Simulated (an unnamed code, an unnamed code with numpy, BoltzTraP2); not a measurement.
# YVO4: Seebeck coefficient, 900 K against p-type doping, fitted and tested on a withheld row

System: YVO4, 2 Y, 2 V and 8 O in the cell, space group I4_1/amd. Cell as run: a = 5.919, b = 5.919, c = 5.919 Å, angles 106.3, 106.3, 116.0°, 12 atoms. From the study “Band extrema and thermoelectric coefficients of YVO4”.

Method: DFT LDA, scalar-relativistic, plane waves, PAW (unnamed code). Settings shared by all rows: cutoff 420 eV, Gaussian occupations. Semilocal functionals usually give gaps that are too small, and light masses that are too light along with them. Spin–orbit coupling is left out, which can shift and split bands of the heavier elements. The run has no spin, although the cell holds d or f elements that can carry moments. The cell is held at the given size, where this functional leaves a pressure of -4.6 GPa; gaps, masses and elastic constants belong to that cell.

Boltzmann transport in rigid bands with a constant relaxation time, without phonon drag. Mean of the diagonal.

Computed values, one withheld:

```tsv
p-type doping (cm⁻³)	Seebeck coefficient, 900 K (μV/K)
1.000e17	1069.9
1.000e18	871.5
3.000e18	776.9
1.000e19	673.1
3.000e19	578.5
1.000e20	475.1
3.000e20	381.3
1.000e21	?
```

What Seebeck coefficient, 900 K should the row at p-type doping = 1.000e21 cm⁻³ hold? Fit a suitable law to the other rows.

**Law.** For a non-degenerate semiconductor the Seebeck coefficient moves by (k/e) ln 10 = 198 μV/K for each decade of carriers, a straight line in log10 n. Only rows with |S| over 200 μV/K (a picked bound, near the onset of degeneracy) and past any maximum of |S| are used. In symbols, S = c0 + c1 log10 n, with Seebeck coefficient, 900 K in μV/K.

**Fit.** Least squares on 7 rows: the means are 18.9187 for log10 n and 689.471 for the value; the sums about the means are Sxx = 8.63634 and Sxy = -1711.08. So c1 = Sxy/Sxx = -198.126 and c0 = 689.471 − c1 × 18.9187 = 4437.77.

```tsv
p-type doping (cm⁻³)	log10 n	computed	fit	computed − fit
1.000e17	17	1069.9	1069.63	0.27
1.000e18	18	871.5	871.50	0.00
3.000e18	18.477	776.9	777.00	-0.10
1.000e19	19	673.1	673.38	-0.28
3.000e19	19.477	578.5	578.87	-0.37
1.000e20	20	475.1	475.25	-0.15
3.000e20	20.477	381.3	380.74	0.56
```

The slope is -198 μV/K a decade, 100 % of the non-degenerate 198.

**Prediction.** At p-type doping = 1.000e21 cm⁻³, log10 n = 21, so the law predicts 277.12 μV/K. The computed value is 280.3 μV/K, 3.18 above the prediction (1.1 % of it). The row lies beyond the fitted rows, so this is an extrapolation. The miss is 11 times the rms residual of the fit, 0.30.

Measured cost of this study's runs, whether or not they are used above (unnamed code, LDA, YVO4, 12 atoms, cutoff 420 eV), all on 4 threads of AMD EPYC (Zen 3), shared host:

| run | k-mesh | dense mesh | wall time |
| --- | --- | --- | --- |
| SCF | 4×4×4 | – | 7.5 s |
| relaxation of atoms | 6×6×6 | – | 75 s |
| SCF, dense-mesh levels and bands, from a saved state | 6×6×6 | 10×10×10 | 45 s |
| SCF and states at listed k-points, from a saved state | 6×6×6 | – | 34 s |

Each time is that of one step. Some steps read the files of earlier runs, which need not all be listed here.

[Launcher and loader lines and one remark on files are left out of these logs.]

[Logs are printed without paths, hosts, clocks, repeated set-up lines and the standing remarks that a program may print on its own settings, such as how far it seeks lower states.]

[Hosts, paths, dates, database ids (printed as entryN), source tags and the programs' standing remarks are cut or masked in the printed files.]
